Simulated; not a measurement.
# The vacancy V_O in CaO (Fm-3m) at charge −1, part 2 of 2

Aim: the structure, spin and electronic states of V_O in CaO (Fm-3m) with charge −1. The model is a cell of 54 host atoms with 1 O taken out.

Plane-wave PAW DFT, r2SCAN; relaxation and single points of a defect supercell at fixed charge in a uniform background.

So far: The starting structure; Relaxation, r2SCAN.

## (3) Single point

Level of this step: plane-wave PAW DFT, r2SCAN; single point of a charged defect supercell on the structure relaxed with r2SCAN; PAW set soft_1.

Defect states can disperse in a cell of this size, so the energy is taken again at a 2×2×2 shifted mesh, on the relaxed structure. This run also reports how far each state near the gap is spread, and the spin density at the nuclei.

The sampling is now a 2×2×2 shifted mesh.

File qm1_M1.point/input.yaml:

```yaml
crystal:
  checkpoint: "../qm1_M1.relax.run"
  host: checkpoint
total_charge: -1
basis:
  ecutwfc: 500
  xc_grid: 2
hamiltonian:
  xc: r2scan
  pseudopotentials: { kind: paw, paw: { folder: soft_1 } }
kpoints:
  mp_grid: { grid: [2, 2, 2], shift: [0.5, 0.5, 0.5] }
magnetization:
  spin_polarized: true
  initial_magnetization: 1
  spin_locking: { lock_magnetization: hard }
scf:
  occupations: { method: fermi_dirac, width: 0.01 }
  max_iter: 80
output:
  forces: true
  eigenvalues: true
  charged_corrections:
    epsilon: 3.85
    static_epsilon: 16.67
    defect_position: [0.5, 0.5, 0.5]
  eigenstates: { localisation: true }
  populations: true
  efg: {}
checkpoint:
  read: "../qm1_M1.relax.run"
  write: "../qm1_M1.point.run"
  compress: false
  write_wavefunctions: false
  write_every: 100000
```

Started as:

```
dft run input.yaml --threads 8 --pin off --max-ram 15073MiB --backend cpu --events-out ev --progress --plain --runs-dir out
```

Numbers of over 12 decimals in the logs are rounded to 6 here.

What it wrote:

```text
[...]
crystal.checkpoint: the structure is that of <dir>, a `relax` run, at its step 6: its result, under r2scan at a charge of -1 e; 53 atoms read, 0 with a starting moment; crystal.structure_sha256 for this input is
[...]
Crystal: 53 atoms, lattice volume = 744.345 Å³
Basis set: ecut = 500 eV, 18883 PW (Γ), exchange–correlation on 150×150×150 points (8 copies of the dense FFT grid, shifted against one another)
Bands: 267, of which v1, the nominal top of the filled ones, is band 214 counted from 1 (213 counted from 0)
Symmetry: 1 space group operations
[...]
k-points: 4 of 8 (time reversal used)
[...]
Stability of the state it starts from, as read at its close in the collinear treatment: not read, because the mixer in use, unlike msr1, does not test its closes by its own steps (another_mixer); its run was given moments
Starting moments: Σ|m| = 1 μB on 53 of 53 sites; this step starts from the density that it was given
[...]
SCF iter  10: F=-64055.428778 eV  HF=-64055.428778 eV  |F-HF|=3.36e-9  |Δ(HF+E_count)|=   1.46e-8  Δρ=8.77e-7 (↑7.82e-7 ↓8.77e-7)  dr2=1.42e-8  dr2_τ=2.96e-10  dr2_m=1.96e-10  M=1.000 μB ∫|m|=1.132 μB  ethr=9.65e-12  ⟨swp⟩=3.0  Hψ=3889  notcnv=0
SCF 1 converged in 10 iterations: F = -64055.428778 eV  dr2 = 1.42e-8
[...]
this state was not tested for a lower state beside it, because the mixer in use, unlike msr1, does not test its closes by its own steps (another_mixer; see scf.mixing.algorithm and scf.lower_state_search)
SCF converged after 10 iterations
Magnetization: 1.0000 μB (214.0000 up, 213.0000 down)
Absolute magnetization: 1.1330 μB (∫|ρ↑−ρ↓|, with the PAW one-centre terms)
[...]
Per-site moments (μB) at R_I (Å): [(0.014541, 0.984646), (-0.000943439, 0.989163), (0.014225, 0.982751), [... 50 left out ...]
Free energy (F): -64055.428778 eV
[...]
Internal energy: -64055.425501 eV  (E = F + TS)
E sigma→0 (E₀):  -64055.427140 eV
Entropy (-TS):   -0.003276 eV (-0.062 meV/atom)
Fermi energy:    11.848775 (↑ 11.948018, ↓ 11.181503) eV
[...]
--- Forces (eV/Å), atoms counted from 1 ---
  atom   1  Ca     0.00133558     0.00711075    -0.01063468
  atom   2  O     -0.00095356    -0.00390536     0.00746817
  [... 7 atoms left out ...]
  atom  10  O      0.02717584    -0.06036922     0.02315835
  [... 1 atom left out ...]
  atom  12  O      0.02856526     0.00359204    -0.03880594
  [... 9 atoms left out ...]
  atom  22  O     -0.01821361     0.04969716    -0.06748099
  [... 5 atoms left out ...]
  atom  28  Ca     0.05454867    -0.02994346     0.07664634
  [... 3 atoms left out ...]
  atom  32  Ca    -0.04016029     0.11029702     0.03219982
  atom  33  O      0.06630994    -0.04757129     0.00811271
  atom  34  Ca    -0.07448753     0.04062951    -0.06979074
  [... 9 atoms left out ...]
  atom  44  Ca     0.07557930     0.01445411    -0.01308229
  [... 1 atom left out ...]
  atom  46  Ca    -0.00799577    -0.12445699     0.04861117
  [... 3 atoms left out ...]
  atom  50  Ca    -0.00190017    -0.02295368    -0.05711710
  [... 3 atoms left out ...]
  max |Σ_I F_I| component: 4.48e-2 eV/Å
--- PAW observables at the nuclei: V_zz in 10²¹ V/m², potentials from the cell's mean, atoms counted from 1 ---
  [... 18 lines on atoms farther from the defect left out ...]
  atom  10  O  V_zz =    +0.159640   η = 0.4578   by run symmetry: allowed
            electrostatic potential = -624.643098 V   contact ρ = 2155.227382 e/Å³   contact ρ_s (e/Å³): all electrons -0.011320, valence -0.017116
  [... 2 lines on atoms farther from the defect left out ...]
  atom  12  O  V_zz =    +0.102730   η = 0.1547   by run symmetry: allowed
[...]
atom  22  O  V_zz =    +0.115056   η = 0.9272   by run symmetry: allowed
[...]
atom  28  Ca V_zz =    +0.347140   η = 0.1914   by run symmetry: allowed
[...]
atom  32  Ca V_zz =    +0.267414   η = 0.0211   by run symmetry: allowed
[...]
atom  33  O  V_zz =    +0.125199   η = 0.7357   by run symmetry: allowed
[...]
atom  34  Ca V_zz =    +0.340721   η = 0.2234   by run symmetry: allowed
[...]
atom  44  Ca V_zz =    +0.336782   η = 0.2819   by run symmetry: allowed
[...]
atom  46  Ca V_zz =    +0.293735   η = 0.1371   by run symmetry: allowed
[...]
atom  50  Ca V_zz =    +0.349597   η = 0.2620   by run symmetry: allowed
[...]
--- Charged-cell corrections in eV (Makov–Payne, q = -1.000 e, ε = 3.850 of the electrons, 16.670 with the ions) ---
[...]
E_corr1          = +0.595995  (monopole, q²α_M/2εL)
  F Makov-Payne    = n/a  (the rows are of the electrons' constant alone; dft place-levels tells what screens the charge)
[...]
--- Band table (eV; the first three rows and the last of 8) ---
[...]
[... further k-points left out ...]
--- Löwdin populations: 53 sites ---
  site symbol       q [e]    m [muB]
     0     Ca      8.3364     0.0010
     1      O      7.3692    -0.0020
  [... 7 atoms left out ...]
     9      O      7.3765    -0.0023
  [... 1 atom left out ...]
    11      O      7.3761    -0.0020
  [... 9 atoms left out ...]
    21      O      7.3769    -0.0022
  [... 5 atoms left out ...]
    27     Ca      8.4818     0.0013
  [... 3 atoms left out ...]
    31     Ca      8.4816     0.0017
    32      O      7.3773    -0.0022
    33     Ca      8.4820     0.0015
  [... 9 atoms left out ...]
    43     Ca      8.4816     0.0013
  [... 1 atom left out ...]
    45     Ca      8.4805     0.0013
  [... 3 atoms left out ...]
    49     Ca      8.4823     0.0014
  [... 3 atoms left out ...]
  spilling = 0.021761 (of n_electrons = 427.000000)
```

Wall time 4.1 min (8 threads of Arm Neoverse N1, shared host); peak memory 8.6 GiB; 29 min of CPU time.

The column dr2 measures how far the density is from self-consistency, as an energy; F and HF (Harris–Foulkes) agree once it is small.

Under r2SCAN at a 2×2×2 shifted mesh the largest force component on this structure is 0.12 eV/Å, so it isn't at rest in these settings.

From eigenstates.tsv, first k-point; energies on the run's zero. The participation number counts the atoms that a state is spread over, of 53; bands count from 0.

| spin | band | energy (eV) | occupation | participation | largest share on | share |
| --- | --- | --- | --- | --- | --- | --- |
| down | 207 | 6.888 | 1.00 | 24.8 | O4 | 0.06 |
| down | 208 | 6.895 | 1.00 | 21.2 | O53 | 0.07 |
| down | 209 | 7.014 | 1.00 | 25.9 | O4 | 0.06 |
| down | 210 | 7.157 | 1.00 | 26.0 | O53 | 0.05 |
| down | 211 | 7.157 | 1.00 | 26.2 | O53 | 0.05 |
| down | 212 | 10.541 | 1.00 | 8.5 | Ca50 | 0.14 |
| down | 213 | 11.992 | 0.00 | 45.3 | Ca15 | 0.03 |
| down | 214 | 12.008 | 0.00 | 45.4 | Ca38 | 0.03 |
| down | 215 | 12.020 | 0.00 | 44.8 | Ca1 | 0.03 |
| down | 216 | 12.467 | 0.00 | 44.1 | Ca1 | 0.03 |
| down | 217 | 12.476 | 0.00 | 44.1 | Ca1 | 0.03 |
| up | 208 | 6.895 | 1.00 | 21.1 | O53 | 0.07 |
| up | 209 | 7.013 | 1.00 | 25.9 | O4 | 0.06 |
| up | 210 | 7.159 | 1.00 | 26.0 | O53 | 0.05 |
| up | 211 | 7.159 | 1.00 | 26.2 | O53 | 0.05 |
| up | 212 | 10.526 | 1.00 | 8.6 | Ca50 | 0.14 |
| up | 213 | 11.938 | 0.74 | 45.3 | Ca15 | 0.03 |
| up | 214 | 11.963 | 0.19 | 45.5 | Ca38 | 0.03 |
| up | 215 | 11.974 | 0.07 | 44.8 | Ca1 | 0.03 |
| up | 216 | 12.414 | 0.00 | 44.1 | Ca1 | 0.03 |
| up | 217 | 12.431 | 0.00 | 44.1 | Ca1 | 0.03 |
| up | 218 | 12.448 | 0.00 | 43.1 | Ca27 | 0.03 |

Valence electrons by atom (Löwdin), nearest atoms first, with the excess over far atoms of the same element, which can also hold differences between inequivalent host sites (the log counts sites from 0):

| atom | distance from the centre (Å) | electrons | excess |
| --- | --- | --- | --- |
| Ca28 | 2.45 | 8.482 | 0.144 |
| Ca34 | 2.46 | 8.482 | 0.144 |
| Ca50 | 2.46 | 8.482 | 0.145 |
| Ca44 | 2.46 | 8.482 | 0.144 |
| Ca32 | 2.46 | 8.482 | 0.144 |
| Ca46 | 2.46 | 8.481 | 0.143 |
| O12 | 3.39 | 7.376 | 0.005 |
| O22 | 3.39 | 7.377 | 0.006 |

The atoms' spheres hold 0.35 of the 1 μB, none over 0.02 μB.

Contact couplings A = (2/3) μ0 ge μB gN μN ρs / (2S h), for each element's most abundant magnetic isotope:

| atom | isotope | distance from the centre (Å) | contact spin density (e/Å³) | A (MHz) |
| --- | --- | --- | --- | --- |
| Ca15 | 43Ca | 5.36 | -0.0362 | 1.6 |
| Ca23 | 43Ca | 5.36 | -0.0360 | 1.6 |
| Ca42 | 43Ca | 5.36 | -0.0360 | 1.6 |
| Ca30 | 43Ca | 5.36 | -0.0350 | 1.6 |
| Ca11 | 43Ca | 5.36 | -0.0347 | 1.5 |
| Ca38 | 43Ca | 5.36 | -0.0344 | 1.5 |
| Ca7 | 43Ca | 5.36 | -0.0342 | 1.5 |
| Ca1 | 43Ca | 7.19 | -0.0341 | 1.5 |
| Ca13 | 43Ca | 5.36 | -0.0340 | 1.5 |
| Ca36 | 43Ca | 5.35 | -0.0340 | 1.5 |

From the caveats of place-levels on the r2SCAN run of this state at a 2×2×2 shifted mesh, each cut to its opening words:

- charge −1 (1 μB): it parts from the run at its places by a charge that spreads by about 4 Å along one vector (1.4 Å or more is wide), by its potential at epsilon 3.85, taken for [...]
- charge −1 (1 μB): a band-filling correction moves a carrier to the host's band edge, which changes its energy by -0.317 eV
- charge −1 (1 μB): its alignment with the host at atomic sites is doubtful: the cell is too small to show whether the defect's potential has decayed: take a larger one
- charge −1 (1 μB): its moments are held at its close (magnetization.spin_locking), by a field of 0.094 eV a Bohr magneton, and its energy and levels are of the state that this [...]
- charge −1 (1 μB): flagged: stability check not made

## (4) Outcome

* charge: −1
* total moment: 1.00 μB, locked in the input
* energy gained in the first finished relaxation of this state as set up: 0.49 eV, from the randomly displaced start
* largest displacement from the ideal sites: 0.06 Å
* atoms nearest to the centre: Ca 2.45, Ca 2.46, Ca 2.46, Ca 2.46, Ca 2.46, Ca 2.46 Å
* states at the filling edge: filled in part

What this shows: At charge −1 the cell relaxes by 0.49 eV from its start (a figure that depends in part on that start) in its first finished relaxation; after the last one (r2SCAN) atoms stand up to 0.06 Å from the ideal sites. place-levels (r2SCAN) holds charge −1 at 1 μB, and puts (0/−1) at 4.23 eV (with band filling) above the valence top, with a gap of 4.20 eV. The energy fell by 0.494 eV from the randomly displaced start; against the sites as typed, Ca46 ends farthest off, by 0.06 Å, once the mean shift is taken out. Against a neutral run at the same places, place-levels reads the difference in charge as wide (3.98 Å where it is widest against the cell, wide from 1.44 Å); the carrier so read can be that of either run. Under r2SCAN at a 2×2×2 shifted mesh, some levels at the filling edge are filled in part, under a smearing of 0.01 eV. Under r2SCAN at a 2×2×2 shifted mesh, the place-levels run that reads this state adds a band-filling term of -0.32 eV, which it does where it finds carriers beyond a band edge of the host. Under r2SCAN the spin or a carrier reads as spread out; as far as it is, those hyperfine couplings shrink as the cell grows and aren't those of a centre alone. What this leaves open: r2SCAN makes the gap too small and tends to spread out bound carriers; force components of up to 0.12 eV/Å remain in a run at the final settings.

[Logs are printed without paths, hosts, clocks, repeated set-up lines and the standing remarks that a program may print on its own settings, such as how far it seeks lower states.]

[Hosts, paths, dates, database ids (printed as entryN), source tags and the programs' standing remarks are cut or masked in the printed files.]

[A defect's name tells the site on which it was built; relaxed atoms can leave that site.]

[For some hosts the program warned that the k-mesh of the response run may be too coarse for force constants and the static dielectric constant; such warnings are not shown here.]
